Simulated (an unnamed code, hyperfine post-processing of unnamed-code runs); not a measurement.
**Fermi-contact shifts in LiMnF4**

How far does Mn shift the 7Li and 19F resonances of LiMnF4 at 320 K?

Calculated with the unnamed code; DFT, PBEsol+U, plane-wave PAW, default files (PAW set soft_2), collinear spin, scalar-relativistic.

## 1. The structure

The structure is orthorhombic, space group Cmmm (No. 65). The conventional cell has a = 6.231 Å, b = 6.507 Å, c = 3.107 Å, α = 90.00°, β = 90.00°, γ = 90.00°. Mn has 6 F at 1.81 to 2.01 Å nearest. Nearest to F lie 1 Mn at 1.81 Å and 2 Li at 2.03 Å. Nearest to F lie 1 Li at 1.98 Å and 2 Mn at 2.01 Å. Nearest to Li lie 6 F at 1.98 to 2.03 Å. Farther neighbours and most contacts between anions are not listed.

The cell is a computed entry of the Materials Project; it need not be the form that is stable at ambient conditions. The run's cell holds 12 atoms, a multiple of the primitive cell, so that one ion can be reversed against another. The atoms were relaxed beforehand at this level of theory at fixed cell, with all moments parallel.

## 2. The ferromagnetic state

With all Mn moments parallel, the spin density at each nucleus is that of the fully magnetised paramagnet. A Hubbard U holds the open shell closer to the ion than the plain functional does, which changes how much spin reaches the ligands.

Contents of input.yaml:

```yaml
crystal:
  lattice:
    - [0.0, 0.0, 6.21361858]
    - [3.11572678, -3.25370924, 0.0]
    - [3.11572678, 3.25370924, 0.0]
  atoms:
    - { symbol: Mn, position: [0.25, 0.5, 0.5], spin: 4.0 }
    - { symbol: Mn, position: [0.75, 0.5, 0.5], spin: 4.0 }
    - { symbol: F, position: [0.25, 0.79111311, 0.79111311] }
    - { symbol: F, position: [0.75, 0.79111311, 0.79111311] }
    - { symbol: F, position: [0.25, 0.20888689, 0.20888689] }
    - { symbol: F, position: [0.75, 0.20888689, 0.20888689] }
    - { symbol: F, position: [0.0, 0.30359566, 0.69640434] }
    - { symbol: F, position: [0.5, 0.30359566, 0.69640434] }
    - { symbol: F, position: [0.0, 0.69640434, 0.30359566] }
    - { symbol: F, position: [0.5, 0.69640434, 0.30359566] }
    - { symbol: Li, position: [0.0, 0.0, 0.0] }
    - { symbol: Li, position: [0.5, 0.0, 0.0] }
magnetization:
  spin_polarized: true
kpoints:
  mp_grid: { grid: [4, 5, 5] }
scf:
  lower_state_search: "off"
  occupations: { method: fermi_dirac, width: 0.02 }
hamiltonian:
  xc: pbesol
  hubbard: [{ species: Mn, l: d, u_eff: 3.9 }]
output:
  efg:
    contact_densities: true
    quadrupole_moments_barn: { Mn: 0.33, Li: -0.0401 }
  forces: false
  write_density: true
  write_potential: true
  elf: true
  volumetric_format: npy
```

Run with:

```sh
$ dft run input.yaml --threads 4 --pin off --max-ram 8192MiB --backend cpu --events-out ev --progress --plain --runs-dir out
```

Numbers of over 12 decimals in the logs are rounded to 6 here.

Log:

```text
[a pick of lines, long numbers rounded; other set-up, energy and force rows are left out]
Functional definition: PBEsol
Crystal: 12 atoms, lattice volume = 125.983 Å³
Basis set: ecut = 420 eV, 2493 PW (Γ)
Symmetry: 16 space group operations
Magnetic group: BNS 65.481 (UNI 579), of the structure as read, at distance tolerance 5.0e-5 Å
k-points: 27 of 100
Functional: x = pbesol(κ = 0.804, μ = 0.123457), c = pbesol(β = 0.046)
SCF iter   1: F=—  HF=-14594.857602 eV  |F-HF|=—  |Δ(HF+E_count)|=         —  Δρ=4.62e-1 (↑2.00e-1 ↓4.62e-1)  dr2=5.68e2  dr2_m=2.24e1  M=3.441 μB ∫|m|=3.442 μB  β_m=0.30  ethr=3.10e-3  ⟨swp⟩=6.0  Hψ=12799  notcnv=0  defer=16
preconditioner: auto → Kerker (q_TF=auto, 2.589 Å⁻¹)  [metal: Δε(μ)=0.001 eV  Ē_g=15.476 eV  σ=0.020 eV  W_gap=0.01  n_scr=36 (ndim 8)  ℏωp=28.1 eV  f_vac=0.000  D(μ)=30.81/eV (n_scr^D=620)]
SCF iter   2: F=—  HF=-14555.404130 eV  |F-HF|=—  |Δ(HF+E_count)|=    3.95e1  Δρ=9.74e-2 (↑9.38e-2 ↓9.74e-2)  dr2=2.20e1  dr2_m=9.37e-1  M=8.000 μB ∫|m|=8.253 μB  β_m=0.30  ethr=3.10e-3  ⟨swp⟩=4.3  Hψ=10481  notcnv=0  defer=315
preconditioner: auto → Resta (q_TF=auto, 2.589 Å⁻¹)  ε∞=3.6  [insulator: Δε(μ)=0.099 eV  Ē_g=17.526 eV  σ=0.020 eV  W_gap=0.74  n_scr=36 (ndim 8)  ℏωp=28.1 eV  f_vac=0.000  D(μ)=0.45/eV (n_scr^D=0)  ε∞_Penn≈3.6]
SCF iter   3: F=—  HF=-14551.883945 eV  |F-HF|=—  |Δ(HF+E_count)|=    3.52e0  Δρ=5.86e-2 (↑4.76e-2 ↓5.86e-2)  dr2=6.02e0  dr2_m=5.88e-1  M=8.000 μB ∫|m|=8.309 μB  β_m=0.30  ethr=3.10e-3  ⟨swp⟩=3.4  Hψ=7168  notcnv=0  defer=375
SCF iter   4: F=—  HF=-14551.475380 eV  |F-HF|=—  |Δ(HF+E_count)|=   4.09e-1  Δρ=3.03e-2 (↑2.39e-2 ↓3.03e-2)  dr2=8.55e-1  dr2_m=4.08e-1  M=8.000 μB ∫|m|=8.363 μB  β_m=0.41  ethr=3.10e-3  ⟨swp⟩=3.0  Hψ=6967  notcnv=0  defer=424
SCF iter   5: F=—  HF=-14552.289199 eV  |F-HF|=—  |Δ(HF+E_count)|=   8.14e-1  Δρ=1.47e-2 (↑1.11e-2 ↓1.47e-2)  dr2=2.17e-1  dr2_m=1.02e-1  M=8.000 μB ∫|m|=8.345 μB  β_m=0.60  ethr=9.29e-4  ⟨swp⟩=3.0  Hψ=6993  notcnv=0  defer=430
SCF iter   6: F=—  HF=-14552.671407 eV  |F-HF|=—  |Δ(HF+E_count)|=   3.82e-1  Δρ=3.43e-3 (↑3.43e-3 ↓1.94e-3)  dr2=2.71e-2  dr2_m=2.06e-3  M=8.000 μB ∫|m|=8.304 μB  β_m=0.75  ethr=2.36e-4  ⟨swp⟩=3.0  Hψ=6204  notcnv=0  defer=430
SCF iter   7: F=—  HF=-14552.670679 eV  |F-HF|=—  |Δ(HF+E_count)|=   7.27e-4  Δρ=1.09e-3 (↑1.09e-3 ↓9.46e-4)  dr2=3.14e-3  dr2_m=1.60e-4  M=8.000 μB ∫|m|=8.293 μB  β_m=0.70  ethr=2.95e-5  ⟨swp⟩=2.8  Hψ=5208  notcnv=0  defer=433
SCF iter   8: F=—  HF=-14552.670800 eV  |F-HF|=—  |Δ(HF+E_count)|=   1.21e-4  Δρ=5.17e-4 (↑3.10e-4 ↓5.17e-4)  dr2=5.92e-4  dr2_m=7.58e-5  M=8.000 μB ∫|m|=8.289 μB  β_m=0.85  ethr=3.41e-6  ⟨swp⟩=2.0  Hψ=5410  notcnv=0  defer=438
SCF iter   9: F=—  HF=-14552.671272 eV  |F-HF|=—  |Δ(HF+E_count)|=   4.71e-4  Δρ=3.28e-4 (↑3.23e-4 ↓3.28e-4)  dr2=2.72e-4  dr2_m=1.21e-5  M=8.000 μB ∫|m|=8.286 μB  β_m=0.72  ethr=6.43e-7  ⟨swp⟩=2.1  Hψ=5248  notcnv=0  defer=438
SCF iter  10: F=—  HF=-14552.671246 eV  |F-HF|=—  |Δ(HF+E_count)|=   2.60e-5  Δρ=1.00e-4 (↑1.00e-4 ↓4.84e-5)  dr2=1.82e-5  dr2_m=1.26e-6  M=8.000 μB ∫|m|=8.285 μB  β_m=0.86  ethr=2.96e-7  ⟨swp⟩=2.0  Hψ=4714  notcnv=0  defer=438
SCF iter  11: F=—  HF=-14552.671242 eV  |F-HF|=—  |Δ(HF+E_count)|=   3.88e-6  Δρ=2.94e-5 (↑2.94e-5 ↓1.59e-5)  dr2=1.88e-6  dr2_m=9.26e-8  M=8.000 μB ∫|m|=8.285 μB  β_m=0.93  ethr=1.97e-8  ⟨swp⟩=2.1  Hψ=4570  notcnv=0  defer=438
SCF iter  12: F=-14552.671242 eV  HF=-14552.671242 eV  |F-HF|=2.05e-8  |Δ(HF+E_count)|=   1.70e-7  Δρ=2.58e-6 (↑2.58e-6 ↓1.93e-6)  dr2=2.27e-8  dr2_m=1.72e-9  M=8.000 μB ∫|m|=8.285 μB  ethr=1.09e-10  ⟨swp⟩=9.8  Hψ=15046  notcnv=0
SCF 1 converged in 12 iterations: F = -14552.671242 eV  dr2 = 2.27e-8
SCF converged after 12 iterations
Magnetization: 8.0000 μB (50.0000 up, 42.0000 down)
Absolute magnetization: 8.3001 μB (∫|ρ↑−ρ↓|, with the PAW one-centre terms)
Per-site moments (μB) at R_I (Å): [(3.233543, 0.748299), (3.233543, 0.748299), (-0.00330659, 0.748299), (-0.00330659, 0.748299), (-0.00330659, 0.748299), (-0.00330659, 0.748299), (0.050072, 0.814945), (0.050072, 0.814945), (0.050072, 0.814945), (0.050072, 0.814945), (0.00126576, 0.814945), (0.00126576, 0.814945)]
Free energy (F): -14552.671242 eV
Fermi energy:    4.815265 eV
--- PAW observables at the nuclei: V_zz in 10²¹ V/m², potentials from the cell's mean, atoms counted from 1 ---
  atom   1  Mn V_zz =    +4.935439   η = 0.0489   by run symmetry: allowed   C_q = +39.3817 MHz
            electrostatic potential = -3022.431384 V   contact ρ = 87586.622196 e/Å³   contact ρ_s (e/Å³): all electrons -3.771490, valence +4.798928
  atom   2  Mn V_zz =    +4.935439   η = 0.0489   by run symmetry: allowed   C_q = +39.3817 MHz
            electrostatic potential = -3022.431384 V   contact ρ = 87586.622196 e/Å³   contact ρ_s (e/Å³): all electrons -3.771490, valence +4.798928
  atom   3  F  V_zz =   +11.942694   η = 0.2386   by run symmetry: allowed
            electrostatic potential = -735.695647 V   contact ρ = 3109.242464 e/Å³   contact ρ_s (e/Å³): all electrons -0.003924, valence -0.008910
  atom   4  F  V_zz =   +11.942694   η = 0.2386   by run symmetry: allowed
            electrostatic potential = -735.695647 V   contact ρ = 3109.242464 e/Å³   contact ρ_s (e/Å³): all electrons -0.003924, valence -0.008910
  atom   5  F  V_zz =   +11.942694   η = 0.2386   by run symmetry: allowed
            electrostatic potential = -735.695647 V   contact ρ = 3109.242464 e/Å³   contact ρ_s (e/Å³): all electrons -0.003924, valence -0.008910
  atom   6  F  V_zz =   +11.942694   η = 0.2386   by run symmetry: allowed
            electrostatic potential = -735.695647 V   contact ρ = 3109.242464 e/Å³   contact ρ_s (e/Å³): all electrons -0.003924, valence -0.008910
  atom   7  F  V_zz =    -8.337471   η = 0.3478   by run symmetry: allowed
            electrostatic potential = -735.681340 V   contact ρ = 3109.394964 e/Å³   contact ρ_s (e/Å³): all electrons +0.683432, valence +0.817644
  atom   8  F  V_zz =    -8.337471   η = 0.3478   by run symmetry: allowed
            electrostatic potential = -735.681340 V   contact ρ = 3109.394964 e/Å³   contact ρ_s (e/Å³): all electrons +0.683432, valence +0.817644
  atom   9  F  V_zz =    -8.337471   η = 0.3478   by run symmetry: allowed
            electrostatic potential = -735.681340 V   contact ρ = 3109.394964 e/Å³   contact ρ_s (e/Å³): all electrons +0.683432, valence +0.817644
  atom  10  F  V_zz =    -8.337471   η = 0.3478   by run symmetry: allowed
            electrostatic potential = -735.681340 V   contact ρ = 3109.394964 e/Å³   contact ρ_s (e/Å³): all electrons +0.683432, valence +0.817644
  atom  11  Li V_zz =    -0.044315   η = 0.3424   by run symmetry: allowed   C_q = +0.0430 MHz
            electrostatic potential = -168.092847 V   contact ρ = 92.904952 e/Å³   contact ρ_s (e/Å³): all electrons +0.008432, valence +0.008443
  atom  12  Li V_zz =    -0.044315   η = 0.3424   by run symmetry: allowed   C_q = +0.0430 MHz
            electrostatic potential = -168.092847 V   contact ρ = 92.904952 e/Å³   contact ρ_s (e/Å³): all electrons +0.008432, valence +0.008443
--- Band table (eV; the first three rows and the last of 54) ---
  k-point 0 ↑: bands = ["-77.1042", "-77.1016", "-46.1919", "-46.1891", "-45.8459", "-45.8029", "-45.7526", "-45.7455", "-37.6779", "-37.6683", "-18.3960", "-17.8395", "-17.7614", "-17.6854", "-17.5258", "-17.4884", "-17.4575", "-17.3565", "-2.3444", "-2.0272", "-1.9893", "-1.9585", "-1.9123", "-1.4008", "-1.2181", "-1.1724", "-0.8202", "-0.8189", "-0.2159", "0.0023", "0.2085", "0.2576", "0.3854", "0.4602", "0.8394", [...]
  k-point 1 ↑: bands = ["-77.1042", "-77.1016", "-46.1919", "-46.1891", "-45.8459", "-45.8029", "-45.7526", "-45.7456", "-37.6778", "-37.6684", "-18.3387", "-17.7955", "-17.7556", "-17.6907", "-17.5999", "-17.4937", "-17.4449", "-17.4034", "-2.2744", "-2.0713", "-2.0382", "-1.8370", "-1.7480", "-1.3856", "-1.3071", "-1.0887", "-0.8460", "-0.8262", "-0.3329", "-0.0319", "0.0645", "0.3152", "0.5240", "0.6160", "0.6322" [...]
  k-point 2 ↑: bands = ["-77.1042", "-77.1016", "-46.1920", "-46.1892", "-45.8459", "-45.8029", "-45.7527", "-45.7456", "-37.6778", "-37.6685", "-18.2152", "-17.7435", "-17.7318", "-17.7023", "-17.6819", "-17.5329", "-17.5218", "-17.4125", "-2.2578", "-2.1911", "-2.0569", "-1.5951", "-1.5401", "-1.1241", "-1.1209", "-0.8890", "-0.8762", "-0.7774", "-0.5749", "-0.4158", "-0.3847", "0.1876", "0.4783", "0.5983", "0.8390 [...]
  k-point 26 ↓: bands = ["-72.8415", "-72.8415", "-42.5606", "-42.5606", "-41.4554", "-41.4554", "-41.2308", "-41.2308", "-37.6703", "-37.6703", "-17.8729", "-17.8729", "-17.6218", "-17.6218", "-17.4570", "-17.4570", "-17.4391", "-17.4391", "-1.4609", "-1.4609", "-0.7742", "-0.7742", "-0.4235", "-0.4235", "-0.2510", "-0.2510", "0.2282", "0.2282", "0.8475", "0.8475", "0.9332", "0.9332", "1.2178", "1.2178", "1.3832", "1.3832", "1.6384", "1.6384", "1.9313", "1.9313", "2.0525", "2.0525", "8.0447", "8.0447", "8.1737", "8.1737", "8.3592", "8.3592", "8.4423", "8.4423", "9.1670", "9.1670", "14.2785", "14.2785", "15.1691", "15.1691", "16.1528", "16.1528", "17.0829", "17.0829", "18.9605", "18.9605"]
Occupation matrices written to <dir>
```

The job ended after 14 s (4 threads of Arm Neoverse V1, shared host; peak memory 0.78 GiB; 52 s of CPU time).

The cell holds 8.00 μB on 2 Mn, so S = 2.00. The contact field is B = (2μ₀/3) μB ρ_s, 7.769 T for 1 e/Å³, and A_iso = γB/(2πS) sums over all ions. The valence part leaves out the polarisation of the shells that the files keep in the core (H has none; for Li and Na most or all inner electrons count as valence):

| site | atom | atoms in cell | links to Mn | field (T) | valence part (T) | A_iso (MHz) |
| --- | --- | --- | --- | --- | --- | --- |
| Li | 11 | 2 | 8 Mn through links of 129° (8) | 0.0655 | 0.0656 | 0.542 |
| F(1) | 3 | 4 | bonded to 1 Mn at 1.81 Å | -0.0305 | -0.0692 | -0.611 |
| F(2) | 7 | 4 | bonded to 2 Mn at 2.01 Å | 5.31 | 6.35 | 106 |

Spin density in the bc plane at fractional x = 0.000, with atoms of F and Li within 0.2 Å of it.

Values in e/Å³, 14 rows by 14 columns, each cell a mean:
```
0.00 0.00 0.00 0.00 0.00 0.00 0.00 0.00 0.00 0.00 0.00 0.00 0.00 0.00
0.00 0.00 0.00 0.00 0.01 0.01 0.00 0.00 0.00 0.00 0.00 0.00 0.00 0.00
0.00 0.00 0.00 0.01 0.03 0.03 0.01 0.00 0.00 0.00 0.00 0.00 0.00 0.00
0.00 0.00 0.01 0.05 0.10 0.09 0.01 0.00 0.00 0.00 0.00 0.00 0.00 0.00
0.00 0.00 0.01 0.07 0.13 0.08 0.01 0.00 0.00 0.00 0.00 0.00 0.00 0.00
0.00 0.00 0.00 0.02 0.04 0.02 0.00 0.00 0.00 0.00 0.00 0.00 0.00 0.00
0.00 0.00 0.00 0.00 0.00 0.00 0.00 0.01 0.00 0.00 0.00 0.00 0.00 0.00
0.00 0.00 0.00 0.00 0.00 0.00 0.01 0.00 0.00 0.01 0.01 0.01 0.00 0.00
0.00 0.00 0.00 0.00 0.00 0.00 0.00 0.00 0.02 0.08 0.09 0.03 0.01 0.00
0.00 0.00 0.00 0.00 0.00 0.00 0.00 0.00 0.04 0.13 0.10 0.03 0.01 0.00
0.00 0.00 0.00 0.00 0.00 0.00 0.00 0.00 0.02 0.07 0.05 0.01 0.00 0.00
0.00 0.00 0.00 0.00 0.00 0.00 0.00 0.00 0.00 0.01 0.01 0.00 0.00 0.00
0.00 0.00 0.00 0.00 0.00 0.00 0.00 0.00 0.00 0.00 0.00 0.00 0.00 0.00
0.00 0.00 0.00 0.00 0.00 0.00 0.00 0.00 0.00 0.00 0.00 0.00 0.00 0.00
```
Columns run along b (4.5 Å), rows up along c (4.5 Å). Atoms in or near the plane, at fractional coordinates: F at (0.30, 0.70), F at (0.70, 0.30), Li at (0.00, 0.00).

## 3. Spin flips

Above the ordering point the moments are not free: their couplings set the Weiss constant, which scales every shift. Reversing one ion measures these couplings, and shows at once how much of each shift that ion sends.

input.yaml: that of step 2 with these lines changed.

```diff
@@ -6,4 +6,4 @@
   atoms:
-    - { symbol: Mn, position: [0.25, 0.5, 0.5], spin: 4.0 }
-    - { symbol: Mn, position: [0.75, 0.5, 0.5], spin: 4.0 }
+    - { symbol: Mn, position: [0.25, 0.5, 0.5], spin: -3.2 }
+    - { symbol: Mn, position: [0.75, 0.5, 0.5], spin: 3.2 }
     - { symbol: F, position: [0.25, 0.79111311, 0.79111311] }
@@ -33,5 +33 @@
   forces: false
-  write_density: true
-  write_potential: true
-  elf: true
-  volumetric_format: npy
```

Log:

```text
[a pick of lines, long numbers rounded; other set-up, energy and force rows are left out]
[...]
atom   1  Mn V_zz =    +5.111851   η = 0.0474   by run symmetry: allowed   C_q = +40.7893 MHz
[...]
atom   2  Mn V_zz =    +5.111923   η = 0.0474   by run symmetry: allowed   C_q = +40.7899 MHz
[...]
atom   3  F  V_zz =   +11.963885   η = 0.2377   by run symmetry: allowed
[...]
atom   4  F  V_zz =   +11.963913   η = 0.2377   by run symmetry: allowed
[...]
atom   5  F  V_zz =   +11.963885   η = 0.2377   by run symmetry: allowed
[...]
atom   6  F  V_zz =   +11.963913   η = 0.2377   by run symmetry: allowed
[...]
atom   7  F  V_zz =    -8.246088   η = 0.4176   by run symmetry: allowed
[...]
atom   8  F  V_zz =    -8.246088   η = 0.4176   by run symmetry: allowed
[...]
atom   9  F  V_zz =    -8.246088   η = 0.4176   by run symmetry: allowed
[...]
atom  10  F  V_zz =    -8.246088   η = 0.4176   by run symmetry: allowed
[...]
atom  11  Li V_zz =    -0.046811   η = 0.3138   by run symmetry: allowed   C_q = +0.0454 MHz
[...]
atom  12  Li V_zz =    -0.046811   η = 0.3138   by run symmetry: allowed   C_q = +0.0454 MHz
[...]
Occupation matrices written to <dir>
```

It took 12 s on 4 threads; peak memory 0.76 GiB; 46 s of CPU time.

The parallel state has -14552.6712 eV at zero smearing. Each flip reverses one ion with all its periodic images. It gives an energy and, by half the change of the contact field, the share of that set of ions in each shift at 320 K (ppm; atoms of one site can get unlike shares):

| atom reversed | energy (eV) | change (meV) | Li | F(1) | F(2) |
| --- | --- | --- | --- | --- | --- |
| Mn1 | -14552.6362 | 35.1 | 138 | -456 / 328 | 11100 |

In mean-field theory Θ = ΔE (S + 1) / (6 S k_B): Θ = 102 K. Couplings between an ion and its own images are missing, but in this cell they lie beyond the nearest magnetic neighbours. Θ = 0 is used for the shifts.

## 4. Other levels of theory

Spin transfer to the ligands hangs on how far the functional delocalises the open shell, so other levels show how much the fields depend on it.

Contact fields (T) with all moments parallel; times on 4 threads of Arm Neoverse V1, shared host. HSE06 ran on a 3×4×4 mesh, against 4×5×5 for the first row.

| level | moment (μB) | time | Li | F(1) | F(2) |
| --- | --- | --- | --- | --- | --- |
| PBEsol +U Mn 3.9 eV | 8.00 | 14 s | 0.0655 | -0.0305 | 5.31 |
| PBEsol | 8.00 | 13 s | 0.105 | 0.292 | 6.15 |
| PBEsol +U Mn 3 eV | 8.00 | 13 s | 0.0729 | 0.0347 | 5.49 |
| HSE06 | 8.00 | 71 s | 0.0601 | 0.286 | 5.80 |

## 5. Scaling to the paramagnet

The shift is δ = B · g μB (S + 1) / (3 k_B (T − Θ)) with g = 2; at 320 K and Θ = 0 K one tesla gives 4198 ppm. The anisotropy is a sum over point dipoles on the Mn ions, scaled alike; on atoms bound to Mn, spin in their own p shell adds an anisotropy that this leaves out.

| site | nucleus | δ_iso (ppm) | with the calculated Θ | reduced anisotropy (ppm) | asymmetry |
| --- | --- | --- | --- | --- | --- |
| Li | 7Li | 275 | 403 | -780 | 0.43 |
| F(1) | 19F | -128 | -188 | 4750 | 0.07 |
| F(2) | 19F | 22300 | 32700 | -3380 | 0.63 |

The reduced anisotropy is δ_zz − δ_iso, with zz the principal value farthest from δ_iso. The Weiss constant adds its own doubt: exchange couplings from semilocal functionals with a U can miss even their sign, and a Θ lower by 100 K would lower every shift by 24 %.

7Li MAS at 7.05 T (116.7 MHz), 62.5 kHz, 320 K; contact and dipolar shift alone, no orbital or quadrupolar part; lines under 1.5 % of the strongest are left out. Lines of the NMR spectrum (strongest = 100):

| position (ppm) | label | intensity |
| --- | --- | --- |
| -796.4 | Li -2 | 4.2 |
| -260.7 | Li -1 | 14 |
| 275.0 | Li centre | 100 |
| 810.8 | Li +1 | 19 |
| 1346.5 | Li +2 | 1.8 |

## 6. What came out

```
spin of Mn                                   : 2.00
Weiss constant, mean field (rough, not used) : 102 K
7Li contact shift at 320 K, Θ = 0 K          : 275 ppm
19F contact shift at 320 K, Θ = 0 K          : -128, 22300 ppm
```

In words: At 320 K the Mn moments shift 7Li on Li by 275 ppm, 19F on F(1) by -128 ppm and 19F on F(2) by 22300 ppm, scaled with a pure Curie law. No measured Weiss constant is at hand, and the one from single flips is too rough to scale with, so the shifts are given for a pure Curie law; each 30 K of Θ would move them by about 9 %. The calculated Θ of 102 K would multiply them by 1.47. Over the levels shown that keep the moment, the field at Li runs from 0.0601 T (HSE06) to 0.105 T (PBEsol); among the sites in the table it changes sign at F(1). On F(1) the levels differ even in sign, so neither size nor sign of that shift is settled. 2 further runs of this session (trial settings, or flips that did not finish) are not shown. All this holds only well above the ordering temperature and the strongest exchange, neither of which is computed. The orbital (chemical) shift and the pseudocontact shift from g anisotropy are not included. For anions bound to the magnetic ion the point-dipole anisotropy lacks the spin in their own p orbitals, and their lines are broad and relax fast. On F(1) total and valence fields differ by over a quarter of the total (by up to 1.3 times the total); that core part hangs on the functional and on the program's treatment of the cores, and where it exceeds the total neither size nor sign of the shift is settled. The dipole sum is for a spherical crystallite; bulk susceptibility, which broadens real lines, and quadrupolar couplings are left out.

[Logs are printed without paths, hosts, clocks, repeated set-up lines and the standing remarks that a program may print on its own settings, such as how far it seeks lower states.]

[Hosts, paths, dates, database ids (printed as entryN), source tags and the programs' standing remarks are cut or masked in the printed files.]
